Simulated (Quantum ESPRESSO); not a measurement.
# KNi2S2: parallel and opposed starts, part 2 of 2

Does KNi2S2 prefer parallel or opposed moments, or none?

Quantum ESPRESSO 7.5; PBE with U = 4.8 eV on Ni d (ortho-atomic projectors); plane waves with GBRV 1.5 PBE potentials, no spin-orbit coupling.

So far, absolute magnetization (μB): step 2 (start 1: ferro ++) 3.14.

## (3) Run 2, typed as antiferro +−

Input file pw.in:

```
&CONTROL
  calculation = 'scf'
  prefix = 'pwscf'
  outdir = './tmp'
  pseudo_dir = './pseudo'
  disk_io = 'nowf'
/
&SYSTEM
  ibrav = 0
  nat = 5
  ntyp = 4
  ecutwfc = 40
  ecutrho = 280
  nbnd = 38
  occupations = 'smearing'
  smearing = 'fd'
  degauss = 0.00734986
  nspin = 2
  starting_magnetization(1) = 0
  starting_magnetization(2) = 0.1111
  starting_magnetization(3) = -0.1111
  starting_magnetization(4) = 0
/
&ELECTRONS
  conv_thr = 1d-08
  electron_maxstep = 150
  mixing_beta = 0.3
/
ATOMIC_SPECIES
K      39.0983 k_pbe_v1.4.uspp.F.UPF
Ni1    58.6934 ni_pbe_v1.4.uspp.F.UPF
Ni2    58.6934 ni_pbe_v1.4.uspp.F.UPF
S      32.0600 s_pbe_v1.4.uspp.F.UPF
CELL_PARAMETERS angstrom
  -1.8955000000    1.8955000000    6.4145000000
   1.8955000000   -1.8955000000    6.4145000000
   1.8955000000    1.8955000000   -6.4145000000
ATOMIC_POSITIONS crystal
K       0.0000000000    0.0000000000    0.0000000000
Ni1     0.7500000000    0.2500000000    0.5000000000
Ni2     0.2500000000    0.7500000000    0.5000000000
S       0.3600000000    0.3600000000    0.0000000000
S       0.6400000000    0.6400000000    0.0000000000
K_POINTS automatic
8 8 8 0 0 0
HUBBARD {ortho-atomic}
U Ni1-3d 4.8000
U Ni2-3d 4.8000
```

Command:

```bash
$ OMP_NUM_THREADS=1 mpirun -n 4 pw.x -nk 4 -in pw.in > pw.out
```

Output:

```text
[banner, memory and clock lines left out]
Program PWSCF v.7.5 starts

     Message from routine setup:
     using ibrav=0 with symmetry is DISCOURAGED, use correct ibrav instead

     bravais-lattice index     =            0
     lattice parameter (alat)  =      13.1376  a.u.
     unit-cell volume          =     622.1097 (a.u.)^3
     number of atoms/cell      =            5
     number of atomic types    =            4
     number of electrons       =        57.00
     number of Kohn-Sham states=           38
     kinetic-energy cutoff     =      40.0000  Ry
     charge density cutoff     =     280.0000  Ry
     scf convergence threshold =      1.0E-08
     mixing beta               =       0.3000
     number of iterations used =            8  plain     mixing
     Exchange-correlation=  SLA  PW   PBX  PBC
                           (   1   4   3   4   0   0   0)
     Hubbard projectors: ortho-atomic
     Hubbard parameters of DFT+U (Dudarev formulation) in eV:
     U(Ni1-3d) =  4.8000
     U(Ni2-3d) =  4.8000

     Internal variables: lda_plus_u =T, lda_plus_u_kind = 0

     Internal variables: orbital_resolved =F, hub_pot_fix =F, apply_U = F

     celldm(1)=  13.137559  celldm(2)=   0.000000  celldm(3)=   0.000000
     celldm(4)=   0.000000  celldm(5)=   0.000000  celldm(6)=   0.000000

     crystal axes: (cart. coord. in units of alat)
               a(1) = (  -0.272652   0.272652   0.922671 )
               a(2) = (   0.272652  -0.272652   0.922671 )
               a(3) = (   0.272652   0.272652  -0.922671 )

     reciprocal axes: (cart. coord. in units 2 pi/alat)
               b(1) = ( -0.000000  1.833842  0.541905 )
               b(2) = (  1.833842 -0.000000  0.541905 )
               b(3) = (  1.833842  1.833842  0.000000 )

     PseudoPot. # 1 for K  read from file:
     k_pbe_v1.4.uspp.F.UPF
     Pseudo is Ultrasoft + core correction, Zval =  9.0

     PseudoPot. # 2 for Ni read from file:
     ni_pbe_v1.4.uspp.F.UPF
     Pseudo is Ultrasoft + core correction, Zval = 18.0

     PseudoPot. # 3 for Ni read from file:
     ni_pbe_v1.4.uspp.F.UPF
     Pseudo is Ultrasoft + core correction, Zval = 18.0

     PseudoPot. # 4 for S  read from file:
     s_pbe_v1.4.uspp.F.UPF
     Pseudo is Ultrasoft + core correction, Zval =  6.0

     atomic species   valence    mass     pseudopotential
     K                 9.00    39.09830     K ( 1.00)
     Ni1              18.00    58.69340     Ni( 1.00)
     Ni2              18.00    58.69340     Ni( 1.00)
     S                 6.00    32.06000     S ( 1.00)

     Starting magnetic structure
     atomic species   magnetization
     K               0.000
     Ni1             0.111
     Ni2            -0.111
     S               0.000

      8 Sym. Ops. (no inversion) found

   Cartesian axes

     site n.     atom                  positions (alat units)
         1        K      tau(   1) = (   0.0000000   0.0000000   0.0000000  )
         2        Ni1    tau(   2) = (   0.0000000   0.2726516   0.4613356  )
         3        Ni2    tau(   3) = (   0.2726516   0.0000000   0.4613356  )
         4        S      tau(   4) = (   0.0000000  -0.0000000   0.6643233  )
         5        S      tau(   5) = (   0.0000000   0.0000000   1.1810192  )

     number of k points=    59  Fermi-Dirac smearing, width (Ry)=  0.0073
                       cart. coord. in units 2pi/alat
        k(    1) = (   0.0000000   0.0000000   0.0000000), wk =   0.0019531
        k(    2) = (   0.2292303   0.2292303   0.0000000), wk =   0.0078125
        k(    3) = (   0.4584606   0.4584606   0.0000000), wk =   0.0078125
        k(    4) = (   0.6876909   0.6876909   0.0000000), wk =   0.0078125
        k(    5) = (  -0.9169212  -0.9169212   0.0000000), wk =   0.0039062
        [... 54 further k-points ...]

     Dense  grid:    49161 G-vectors     FFT dimensions: (  72,  72,  72)

     Smooth grid:    21333 G-vectors     FFT dimensions: (  54,  54,  54)

     Check: negative core charge=   -0.000007
     Generating pointlists ...
     new r_m :   0.1915 (alat units)  2.5153 (a.u.) for type    1
     new r_m :   0.1402 (alat units)  1.8421 (a.u.) for type    2
     new r_m :   0.1402 (alat units)  1.8421 (a.u.) for type    3
     new r_m :   0.1402 (alat units)  1.8421 (a.u.) for type    4

     Initial potential from superposition of free atoms

     starting charge      52.4965, renormalised to      57.0000

     STARTING HUBBARD OCCUPATIONS:

     =================== HUBBARD OCCUPATIONS ===================
     ------------------------ ATOM    2 ------------------------
     Tr[ns(  2)] (up, down, total) =   5.00000  3.00000  8.00000
     Atomic magnetic moment for atom   2 =   2.00000
     [... lines left out ...]
     ------------------------ ATOM    3 ------------------------
     Tr[ns(  3)] (up, down, total) =   3.00000  5.00000  8.00000
     Atomic magnetic moment for atom   3 =  -2.00000
     [... lines left out ...]
     Number of occupied Hubbard levels =   16.0000

     Atomic wfc used for Hubbard projectors are orthogonalized

     Starting wfcs are   42 randomized atomic wfcs

     Self-consistent Calculation

     iteration #  1     ecut=    40.00 Ry     beta= 0.30
     Davidson diagonalization with overlap
     ethr =  1.00E-02,  avg # of iterations =  6.4

     =================== HUBBARD OCCUPATIONS ===================
     ------------------------ ATOM    2 ------------------------
     Tr[ns(  2)] (up, down, total) =   1.60155  0.69765  2.29920
     Atomic magnetic moment for atom   2 =   0.90390
     [... lines left out ...]
     ------------------------ ATOM    3 ------------------------
     Tr[ns(  3)] (up, down, total) =   0.69646  1.60036  2.29683
     Atomic magnetic moment for atom   3 =  -0.90390
     [... lines left out ...]
     Number of occupied Hubbard levels =    4.5960

     total energy              =    -763.77371918 Ry
     estimated scf accuracy    <      84.04687028 Ry

     total magnetization       =    -0.00 Bohr mag/cell
     absolute magnetization    =     2.25 Bohr mag/cell

     iteration #  2     ecut=    40.00 Ry     beta= 0.30
     Davidson diagonalization with overlap
     ethr =  1.00E-02,  avg # of iterations =  5.0

     total energy              =    -787.30764211 Ry
     estimated scf accuracy    <      57.99850435 Ry

     total magnetization       =     0.00 Bohr mag/cell
     absolute magnetization    =     0.25 Bohr mag/cell

     [... further iterations left out ...]

     iteration # 21     ecut=    40.00 Ry     beta= 0.30
     Davidson diagonalization with overlap
     ethr =  1.92E-10,  avg # of iterations =  1.1

     total energy              =    -791.60046823 Ry
     estimated scf accuracy    <       0.00000004 Ry

     total magnetization       =    -0.00 Bohr mag/cell
     absolute magnetization    =     2.46 Bohr mag/cell

     iteration # 22     ecut=    40.00 Ry     beta= 0.30
     Davidson diagonalization with overlap
     ethr =  6.53E-11,  avg # of iterations =  2.3

     Magnetic moment per site  (integrated on atomic sphere of radius R)
     atom   1 (R=0.191)  charge=  7.9611  magn= -0.0000
     atom   2 (R=0.140)  charge= 16.3506  magn=  1.1207
     atom   3 (R=0.140)  charge= 16.3506  magn= -1.1209
     atom   4 (R=0.140)  charge=  4.0039  magn= -0.0000
     atom   5 (R=0.140)  charge=  4.0039  magn= -0.0000

     End of self-consistent calculation

     =================== HUBBARD OCCUPATIONS ===================
     ------------------------ ATOM    2 ------------------------
     Tr[ns(  2)] (up, down, total) =   4.84958  3.72321  8.57279
     Atomic magnetic moment for atom   2 =   1.12637
     [... lines left out ...]
     ------------------------ ATOM    3 ------------------------
     Tr[ns(  3)] (up, down, total) =   3.72309  4.84964  8.57273
     Atomic magnetic moment for atom   3 =  -1.12655
     [... lines left out ...]
     Number of occupied Hubbard levels =   17.1455

     Number of k-points >= 100: set verbosity='high' to print the bands.

     the Fermi energy is     8.9506 ev

!    total energy              =    -791.60046847 Ry
     estimated scf accuracy    <          5.9E-09 Ry
     smearing contrib. (-TS)   =      -0.00610135 Ry
     internal energy E=F+TS    =    -791.59436712 Ry

     The total energy is F=E-TS. E is the sum of the following terms:
     one-electron contribution =    -742.93217415 Ry
     hartree contribution      =     393.94937275 Ry
     xc contribution           =     -97.38008737 Ry
     ewald contribution        =    -345.49353848 Ry
     Hubbard energy            =       0.26206013 Ry

     total magnetization       =    -0.00 Bohr mag/cell
     absolute magnetization    =     2.46 Bohr mag/cell

     convergence has been achieved in  22 iterations
```

Run time: 4.9 min. Hardware: 4 MPI ranks of Arm Neoverse V2, shared host; peak memory 0.88 GiB; 20 min of CPU time.

Spin moment in the atom's sphere by atom:

```tsv
atom	spin moment in the atom's sphere (μB)
K1	0.00
Ni2	1.12
Ni3	-1.12
S4	0.00
S5	0.00
```

Numbers from this step:

```yaml
smearing_term_ts: 0.08301 eV
magnetization: 0 μB
absolute_magnetization: 2.462 μB
final_state: antiferromagnetic
```

## (4) Start 3: no spin polarisation

Input file pw.in:

```
&CONTROL
  calculation = 'scf'
  prefix = 'pwscf'
  outdir = './tmp'
  pseudo_dir = './pseudo'
  disk_io = 'nowf'
/
&SYSTEM
  ibrav = 0
  nat = 5
  ntyp = 3
  ecutwfc = 40
  ecutrho = 280
  nbnd = 38
  occupations = 'smearing'
  smearing = 'fd'
  degauss = 0.00734986
/
&ELECTRONS
  conv_thr = 1d-08
  electron_maxstep = 150
  mixing_beta = 0.3
/
ATOMIC_SPECIES
K      39.0983 k_pbe_v1.4.uspp.F.UPF
Ni     58.6934 ni_pbe_v1.4.uspp.F.UPF
S      32.0600 s_pbe_v1.4.uspp.F.UPF
CELL_PARAMETERS angstrom
  -1.8955000000    1.8955000000    6.4145000000
   1.8955000000   -1.8955000000    6.4145000000
   1.8955000000    1.8955000000   -6.4145000000
ATOMIC_POSITIONS crystal
K       0.0000000000    0.0000000000    0.0000000000
Ni      0.7500000000    0.2500000000    0.5000000000
Ni      0.2500000000    0.7500000000    0.5000000000
S       0.3600000000    0.3600000000    0.0000000000
S       0.6400000000    0.6400000000    0.0000000000
K_POINTS automatic
8 8 8 0 0 0
HUBBARD {ortho-atomic}
U Ni-3d 4.8000
```

Output:

```text
     [... lines left out ...]
Program PWSCF v.7.5 starts
     [... lines left out ...]
     number of atoms/cell      =            5
     [... lines left out ...]
     number of electrons       =        57.00
     number of Kohn-Sham states=           38
     kinetic-energy cutoff     =      40.0000  Ry
     charge density cutoff     =     280.0000  Ry
     scf convergence threshold =      1.0E-08
     [... lines left out ...]
     16 Sym. Ops., with inversion, found
     [... lines left out ...]
     number of k points=    59  Fermi-Dirac smearing, width (Ry)=  0.0073
     [... lines left out ...]
     iteration # 16     ecut=    40.00 Ry     beta= 0.30
     [... lines left out ...]
     Tr[ns(  2)] =   8.78326
     [... lines left out ...]
     Tr[ns(  3)] =   8.78326
     [... lines left out ...]
     the Fermi energy is     8.5220 ev
!    total energy              =    -791.55353052 Ry
     estimated scf accuracy    <          4.5E-09 Ry
     smearing contrib. (-TS)   =      -0.01422321 Ry
     [... lines left out ...]
     convergence has been achieved in  16 iterations
```

Elapsed: 2 min, on 4 MPI ranks; peak memory 0.64 GiB.

Numbers from this step:

| Quantity | Value |
| --- | --- |
| smearing term TS | 0.1935 eV |
| final state | non-magnetic (no spin polarisation) |

## (5) Ranking

An order is kept where moments of 0.15 μB or more survive with the typed signs; meshes match where a doubled cell samples the same k points as the first cell.

Orders:

```tsv
start	final state	typed order kept	energy over the lowest (meV a seeded atom)	largest site moment (μB)	net moment (μB a cell of the first run)	mesh matched	CPU time (s)
ferro ++	ferromagnetic	yes	107.4	1.126	2.978	yes	1311
antiferro +-	antiferromagnetic	yes	0	1.121	0	yes	1176
no spin polarisation	non-magnetic	-	319.3	0	0	yes	473.1
```

## (6) Fillings of the first corrected shells

```tsv
start	type	spin	occupation numbers
ferro ++	Ni	up	0.971 0.975 0.977 0.977 0.979
ferro ++	Ni	down	0.626 0.626 0.695 0.903 0.917
ferro ++	Ni	up	0.971 0.975 0.977 0.977 0.979
ferro ++	Ni	down	0.626 0.626 0.695 0.903 0.917
antiferro +-	Ni1	up	0.957 0.959 0.978 0.978 0.978
antiferro +-	Ni1	down	0.419 0.419 0.957 0.962 0.966
antiferro +-	Ni2	up	0.419 0.419 0.957 0.962 0.966
antiferro +-	Ni2	down	0.957 0.959 0.978 0.978 0.978
```

## (7) What came out

```json
{
  "moments, largest by run": "1.13, 1.12, 0 μB",
  "spread of the energies of the runs with moments": "107 meV a seeded atom"
}
```

What this shows: Under a U these runs seem to end in unlike orbital states: the fillings of their corrected shells differ, or their energies lie too far apart for exchange alone. The differences are then no exchange energies, and the ranking says little of the magnetic order. Seeding all runs from one set of occupation matrices is the usual remedy. Energies are free energies at an electronic temperature of 1160 K, which lowers moments and differences where the moments are itinerant. Degenerate orbitals of a corrected shell are partly filled. Whether a state of lower symmetry lies under this one was not tested; under a U it often does.

[Logs and program files are shortened in this print: banners, set-up blocks, solver, clock and traceback lines can be left out without a mark of their own.]

[Logs are printed without paths, hosts, clocks, repeated set-up lines and the standing remarks that a program may print on its own settings, such as how far it seeks lower states.]

[Hosts, paths, dates, database ids (printed as entryN), source tags and the programs' standing remarks are cut or masked in the printed files.]

[Where a cell is said to come from a database of computed structures, the database is the Materials Project.]
